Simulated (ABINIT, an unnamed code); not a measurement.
# MgO (P6_3/mmc): bands and cutoff in G0W0 with ABINIT

Aim: raise bands and screening cutoff together for MgO (P6_3/mmc) and follow gap and time.

Program: ABINIT 10.8.3. Level of theory: LDA and many-body steps on it, plane waves. Results are calculated unless marked as measured.

## 1. Starting point

Symmetry: P6_3/mmc, No. 194, hexagonal system. Conventional cell: a = 3.486 Å, b = 3.486 Å, c = 4.178 Å, α = 90.00°, β = 90.00°, γ = 120.00°. Nearest to Mg lie 5 O at 2.01 to 2.09 Å. Nearest to O lie 5 Mg at 2.01 to 2.09 Å. Farther neighbours and most contacts between anions are not listed.

The cell and positions are those that the Materials Project relaxed with its own functionals (PBE, PBE+U or r2SCAN), kept fixed. This is not the form that MgO usually takes at ambient conditions.

## 2. Empty states on the mesh, 3×3×4 mesh, 95 bands

This step: ABINIT 10.8.3; DFT, LDA, plane waves, norm-conserving pseudopotentials.

The sums over transitions need many empty states on a uniform mesh; this step solves for them.

The input, run.abi:

```
acell 3*1.0 Angstrom
rprim 
  3.486377862706 0.000000000024 0.000000000000
  -1.743188931373 3.019291796283 0.000000000000
  0.000000000000 0.000000000000 4.178041220000
ntypat 2
znucl 12 8
natom 4
typat 1 1 2 2
xred 
  0.666666666667 0.333333333333 0.750000000000
  0.333333333333 0.666666666667 0.250000000000
  0.666666666667 0.333333333333 0.250000000000
  0.333333333333 0.666666666667 0.750000000000
pp_dirpath "pseudos"
pseudos "Mg.upf, O.upf"
ecut 38
ngkpt 3 3 4
nshiftk 1
shiftk 0 0 0
kptopt 1
chksymbreak 0
irdden 1
istwfk *1
nband 95
prtvol 0
optdriver 6
gwr_task "HDIAGO"
paral_kgb 0
occopt 1
indata_prefix "in"
outdata_prefix "out"
tmpdata_prefix "tmp"
```

Command:

```console
> OMP_NUM_THREADS=1 mpirun -n 4 abinit run.abi > log
```

The log of the run:

```text
.Version 10.8.3 of ABINIT. v10.8.2 released Aug 2026.

 Symmetries : space group P6_3/m m c (#194); Bravais hP (primitive hexag.)
[... echo of the input left out ...]
== DATASET  1 ==================================================================
-   mpi_nproc: 4, omp_nthreads: 1 (-1 if OMP is not activated)

--- !DatasetInfo
iteration_state: {dtset: 1, }
dimensions: {natom: 4, nkpt: 9, mband: 95, nsppol: 1, nspinor: 1, nspden: 1, mpw: 3333, }
cutoff_energies: {ecut:  38.0, pawecutdg:  -1.0, }
[...]
Direct band gap semiconductor
 Fundamental gap:     3.366 (eV)
   VBM:     2.920 (eV) at k: [ 0.0000E+00,  0.0000E+00,  0.0000E+00]
   CBM:     6.286 (eV) at k: [ 0.0000E+00,  0.0000E+00,  0.0000E+00]
 Direct gap:         3.366 (eV) at k: [ 0.0000E+00,  0.0000E+00,  0.0000E+00]

== END DATASET(S) ==============================================================
================================================================================

 -outvars: echo values of variables after computation  --------
           etotal      0.0000000000E+00
            nband          95
             nkpt           9
          spgroup         194
 [... the other variables as echoed above ...]

 Calculation completed.
```

It took 80 s on 4 MPI ranks of Arm Neoverse V1, shared host; peak memory 2.6 GiB; 5.3 min of CPU time.

This step gave:

```yaml
gap: 3.366 eV
k_of_the_valence_top: 0, 0, 0
k_of_the_conduction_bottom: 0, 0, 0
least_direct_gap: 3.366 eV
k_points_computed: 9
lowest_point_of_the_top_converged_band_above_the_valence_top: 69.3419 eV
```

On this mesh the gap is 3.366 eV.

The density comes from a self-consistent run that is not shown.

## 3. Screening, 3×3×4 mesh, 24 bands, screening to 62.6 eV

The RPA dielectric matrix is built and inverted for each q.

This step: RPA screening on LDA, plane waves, norm-conserving pseudopotentials.

Edit run.abi of step 2 so:

```diff
@@ -22,10 +22,11 @@
 chksymbreak 0
-irdden 1
 istwfk *1
-nband 95
-prtvol 0
-optdriver 6
-gwr_task "HDIAGO"
-paral_kgb 0
 occopt 1
+irdwfk 1
+optdriver 3
+nband 24
+ecuteps 2.3
+inclvkb 2
+awtr 1
+symchi 1
 indata_prefix "in"
```

The log of the run:

```text
.Version 10.8.3 of ABINIT. v10.8.2 released Aug 2026.

 Symmetries : space group P6_3/m m c (#194); Bravais hP (primitive hexag.)
[... echo of the input left out ...]
== DATASET  1 ==================================================================
-   mpi_nproc: 4, omp_nthreads: 1 (-1 if OMP is not activated)

--- !DatasetInfo
iteration_state: {dtset: 1, }
dimensions: {natom: 4, nkpt: 9, mband: 24, nsppol: 1, nspinor: 1, nspden: 1, mpw: 3333, }
cutoff_energies: {ecut:  38.0, pawecutdg:  -1.0, }
electrons: {nelect:   3.20000000E+01, charge:   0.00000000E+00, occopt:   1.00000000E+00, tsmear:   1.00000000E-02, }

 SCREENING: Calculation of the susceptibility and dielectric matrices

 Based on a program developped by R.W. Godby, V. Olevano, G. Onida, and L. Reining.
 Incorporated in ABINIT by V. Olevano, G.-M. Rignanese, and M. Torrent.
.Using double precision arithmetic ; gwpc =  8

[... cell and pseudopotentials left out ...]
--------------------------------------------------------------------------------

 ==== K-mesh for the wavefunctions ====
 Number of points in the irreducible wedge :     9
[... list of points left out ...]
 Together with 24 symmetry operations and time-reversal symmetry
 yields    36 points in the full Brillouin Zone.

 ==== Q-mesh for the screening function ====
 Number of points in the irreducible wedge :     9
[... list of points left out ...]
 Together with 24 symmetry operations and time-reversal symmetry
 yields    36 points in the full Brillouin Zone.

 setmesh: FFT mesh size selected  =    24x   24x   30
          total number of points  =        17280

 vcoul_init : cutoff-mode = AUXILIARY_FUNCTION
 q-points for optical limit:   1
     1)      0.000010    0.000020    0.000030

- screening: taking advantage of time-reversal symmetry
- Maximum band index for partially occupied states nbvw = 16
- Remaining bands to be divided among processors   nbcw = 8
- Number of bands treated by each node ~2

 Number of electrons calculated from density =   32.0000; Expected =   32.0000
 average of density, n =  0.107820
 r_s =    1.3034
 omega_plasma =   31.6742 [eV]

 calculating chi0 at frequencies [eV] :
  1    0.000000E+00    0.000000E+00
  2    0.000000E+00    3.167424E+01

--------------------------------------------------------------------------------
  q-point number  1        q = ( 0.000000, 0.000000, 0.000000) [r.l.u.]
--------------------------------------------------------------------------------
[... chi0 elements left out ...]
 For q-point:  0.000010 0.000020 0.000030
  dielectric constant =   2.8833
  dielectric constant without local fields =   2.9764

  Average fulfillment of the sum rule on Im[epsilon] for q-point    1 :      8.82  [%]
[... wings left out ...]
  q-point number  2        q = ( 0.333333, 0.000000, 0.000000) [r.l.u.]
--------------------------------------------------------------------------------
[... chi0 elements left out ...]
  Average fulfillment of the sum rule on Im[epsilon] for q-point    2 :     15.26  [%]

 [... 7 further q-points ...]
```

It took 3.8 s on 4 MPI ranks; peak memory 0.53 GiB; 15 s of CPU time.

This step gave:

```
ε∞ with local fields, on this mesh, along the program's q direction : 2.883
the same without local fields                                       : 2.976
plasma frequency                                                    : 31.67 eV
plane waves in the screening matrix                                 : 53
```

Local fields lower ε∞ by 3 %. On a Γ-centred mesh this coarse the value itself is usually too large, while a short band sum pulls it down.

## 4. 24 bands, 62.6 eV

The self-energy is evaluated for the states that the input lists, and the levels follow from it, in one-shot runs by the linearised quasiparticle equation.

This step: G0W0 on LDA, plane waves, norm-conserving pseudopotentials.

Edit run.abi of step 3 so:

```diff
@@ -25,8 +25,15 @@
 irdwfk 1
-optdriver 3
+optdriver 4
 nband 24
+gwcalctyp 0
+ecutsigx 38
+symsigma 1
+nkptgw 1
+kptgw 
+  0.0000000000 0.0000000000 0.0000000000
+bdgw 
+  14 18
 ecuteps 2.3
-inclvkb 2
-awtr 1
-symchi 1
+irdscr 1
+ppmodel 1
 indata_prefix "in"
```

The log of the run:

```text
.Version 10.8.3 of ABINIT. v10.8.2 released Aug 2026.

 Symmetries : space group P6_3/m m c (#194); Bravais hP (primitive hexag.)
[... echo of the input left out ...]
== DATASET  1 ==================================================================
-   mpi_nproc: 4, omp_nthreads: 1 (-1 if OMP is not activated)

--- !DatasetInfo
iteration_state: {dtset: 1, }
dimensions: {natom: 4, nkpt: 9, mband: 24, nsppol: 1, nspinor: 1, nspden: 1, mpw: 3333, }
cutoff_energies: {ecut:  38.0, pawecutdg:  -1.0, }
electrons: {nelect:   3.20000000E+01, charge:   0.00000000E+00, occopt:   1.00000000E+00, tsmear:   1.00000000E-02, }

 SIGMA: Calculation of the GW corrections

 Based on a program developped by R.W. Godby, V. Olevano, G. Onida, and L. Reining.
 Incorporated in ABINIT by V. Olevano, G.-M. Rignanese, and M. Torrent.
.Using double precision arithmetic ; gwpc =  8

[... cell and pseudopotentials left out ...]
--------------------------------------------------------------------------------

 ==== K-mesh for the wavefunctions ====
 Number of points in the irreducible wedge :     9
[... list of points left out ...]
 Together with 24 symmetry operations and time-reversal symmetry
 yields    36 points in the full Brillouin Zone.

 ==== Q-mesh for screening function ====
 Number of points in the irreducible wedge :     9
[... list of points left out ...]
 Together with 24 symmetry operations and time-reversal symmetry
 yields    36 points in the full Brillouin Zone.

 vcoul_init : cutoff-mode = AUXILIARY_FUNCTION
 q-points for optical limit:   1
     1)      0.000010    0.000020    0.000030
 setmesh: FFT mesh size selected  =    36x   36x   48
          total number of points  =        62208

 Number of electrons calculated from density =   32.0000; Expected =   32.0000
 average of density, n =  0.107820
 r_s =    1.3034
 omega_plasma =   31.6742 [eV]

 === KS Band Gaps ===
  >>>> For spin  1
   Minimum direct gap =   3.3664 [eV], located at k-point      :   0.0000  0.0000  0.0000
   Fundamental gap    =   3.3664 [eV], Top of valence bands at :   0.0000  0.0000  0.0000
                                       Bottom of conduction at :   0.0000  0.0000  0.0000
 SIGMA fundamental parameters:
 PLASMON POLE MODEL  1
 number of plane-waves for SigmaX                 3327
 number of plane-waves for SigmaC and W             53
 number of plane-waves for wavefunctions          3327
 number of bands                                    24
 number of independent spin polarizations            1
 number of spinorial components                      1
 number of k-points in IBZ                           9
 number of q-points in IBZ                           9
 number of symmetry operations                      24
 number of k-points in BZ                           36
 number of q-points in BZ                           36
 number of frequencies for dSigma/dE                 9
 frequency step for dSigma/dE [eV]                0.25
 number of omega for Sigma on real axis              0
 max omega for Sigma on real axis  [eV]           0.00
 zcut for avoiding poles [eV]                     0.10

 EPSILON^-1 parameters (SCR file):
 dimension of the eps^-1 matrix on file             53
 dimension of the eps^-1 matrix used                53
 number of plane-waves for wavefunctions          3327
 number of bands                                    24
 number of q-points in IBZ                           9
 number of frequencies                               2
 number of real frequencies                          1
 number of imag frequencies                          1

 matrix elements of self-energy operator (all in [eV])

 Perturbative Calculation

--- !SelfEnergy_ee
iteration_state: {dtset: 1, }
kpoint     : [   0.000,    0.000,    0.000, ]
spin       : 1
KS_gap     :    3.366
QP_gap     :    5.992
Delta_QP_KS:    2.625
data: !SigmaeeData |
     Band     E0 <VxcDFT>   SigX SigC(E0)      Z dSigC/dE  Sig(E)    E-E0       E
       14   2.123 -18.920 -24.451   4.585   0.790  -0.266 -19.668  -0.747   1.375
       15   2.123 -18.920 -24.451   4.585   0.790  -0.266 -19.668  -0.747   1.375
       16   2.920 -19.927 -25.206   4.407   0.794  -0.260 -20.619  -0.692   2.228
       17   6.286 -11.373  -6.894  -2.232   0.860  -0.163  -9.440   1.933   8.220
       18  12.186 -10.863  -5.032  -2.432   0.866  -0.155  -7.920   2.943  15.129

== END DATASET(S) ==============================================================
================================================================================

 -outvars: echo values of variables after computation  --------
           etotal      0.0000000000E+00
            nband          24
             nkpt           9
          spgroup         194
 [... the other variables as echoed above ...]

 Calculation completed.
```

Elapsed: 2.4 s, on 4 MPI ranks; peak memory 0.14 GiB; 9.2 s of CPU time.

This step gave:

- G0W0 gap on the points computed: 5.992 eV
- starting gap on the mesh: 3.366 eV
- k of the valence top: 0, 0, 0
- k of the conduction bottom: 0, 0, 0
- Z at the valence top: 0.794
- Z at the conduction bottom: 0.86
- least direct G0W0 gap on the computed points: 5.992 eV

The gap on the mesh goes from 3.37 eV to 5.99 eV, a correction of +2.63 eV.

## 5. Screening, 3×3×4 mesh, 45 bands, screening to 114.3 eV

This step: RPA screening on LDA, plane waves, norm-conserving pseudopotentials.

Edit run.abi of step 4 so:

```diff
@@ -25,15 +25,8 @@
 irdwfk 1
-optdriver 4
-nband 24
-gwcalctyp 0
-ecutsigx 38
-symsigma 1
-nkptgw 1
-kptgw 
-  0.0000000000 0.0000000000 0.0000000000
-bdgw 
-  14 18
-ecuteps 2.3
-irdscr 1
-ppmodel 1
+optdriver 3
+nband 45
+ecuteps 4.2
+inclvkb 2
+awtr 1
+symchi 1
 indata_prefix "in"
```

The log of the run:

```text
.Version 10.8.3 of ABINIT. v10.8.2 released Aug 2026.

 Symmetries : space group P6_3/m m c (#194); Bravais hP (primitive hexag.)
[... echo of the input left out ...]
== DATASET  1 ==================================================================
-   mpi_nproc: 4, omp_nthreads: 1 (-1 if OMP is not activated)

--- !DatasetInfo
iteration_state: {dtset: 1, }
dimensions: {natom: 4, nkpt: 9, mband: 45, nsppol: 1, nspinor: 1, nspden: 1, mpw: 3333, }
cutoff_energies: {ecut:  38.0, pawecutdg:  -1.0, }
electrons: {nelect:   3.20000000E+01, charge:   0.00000000E+00, occopt:   1.00000000E+00, tsmear:   1.00000000E-02, }

 SCREENING: Calculation of the susceptibility and dielectric matrices

 Based on a program developped by R.W. Godby, V. Olevano, G. Onida, and L. Reining.
 Incorporated in ABINIT by V. Olevano, G.-M. Rignanese, and M. Torrent.
.Using double precision arithmetic ; gwpc =  8

[... cell and pseudopotentials left out ...]
--------------------------------------------------------------------------------

 ==== K-mesh for the wavefunctions ====
 Number of points in the irreducible wedge :     9
[... list of points left out ...]
 Together with 24 symmetry operations and time-reversal symmetry
 yields    36 points in the full Brillouin Zone.

 ==== Q-mesh for the screening function ====
 Number of points in the irreducible wedge :     9
[... list of points left out ...]
 Together with 24 symmetry operations and time-reversal symmetry
 yields    36 points in the full Brillouin Zone.

 setmesh: FFT mesh size selected  =    24x   24x   30
          total number of points  =        17280

 vcoul_init : cutoff-mode = AUXILIARY_FUNCTION
 q-points for optical limit:   1
     1)      0.000010    0.000020    0.000030

- screening: taking advantage of time-reversal symmetry
- Maximum band index for partially occupied states nbvw = 16
- Remaining bands to be divided among processors   nbcw = 29
- Number of bands treated by each node ~7

 Number of electrons calculated from density =   32.0000; Expected =   32.0000
 average of density, n =  0.107820
 r_s =    1.3034
 omega_plasma =   31.6742 [eV]

 calculating chi0 at frequencies [eV] :
  1    0.000000E+00    0.000000E+00
  2    0.000000E+00    3.167424E+01

--------------------------------------------------------------------------------
  q-point number  1        q = ( 0.000000, 0.000000, 0.000000) [r.l.u.]
--------------------------------------------------------------------------------
[... chi0 elements left out ...]
 For q-point:  0.000010 0.000020 0.000030
  dielectric constant =   2.9814
  dielectric constant without local fields =   3.1878

  Average fulfillment of the sum rule on Im[epsilon] for q-point    1 :     26.77  [%]
[... wings left out ...]
  q-point number  2        q = ( 0.333333, 0.000000, 0.000000) [r.l.u.]
--------------------------------------------------------------------------------
[... chi0 elements left out ...]
  Average fulfillment of the sum rule on Im[epsilon] for q-point    2 :     36.00  [%]

 [... 7 further q-points ...]
```

The job ended after 9.5 s (4 MPI ranks; peak memory 0.58 GiB).

This step gave:

```yaml
eps_infinity_with_local_fields_on_this_mesh_along_the_program_s_q_direction: 2.981
the_same_without_local_fields: 3.188
plasma_frequency: 31.67 eV
plane_waves_in_the_screening_matrix: 109
```

(Part 1 of 2 ends here.)

[Paths, hosts, dates, memory and timing lines, banners, echoed tables and standing remarks are left out of the program output.]

[Logs are printed without paths, hosts, clocks, repeated set-up lines and the standing remarks that a program may print on its own settings, such as how far it seeks lower states.]

[Runs of the session that timed out or met a known fault of the program may be left out.]

[Hosts, paths, dates, database ids (printed as entryN), source tags and the programs' standing remarks are cut or masked in the printed files.]

[G0W0 gaps are taken among the corrected bands and points alone; a level outside them can change the order at an edge.]

[Where the unnamed code stands beside ABINIT at settings called matched, ABINIT's density can come from a denser mesh and the files from another edition; pairs whose starting gaps differed by over 0.03 eV were left out, so agreement reads better than it is.]
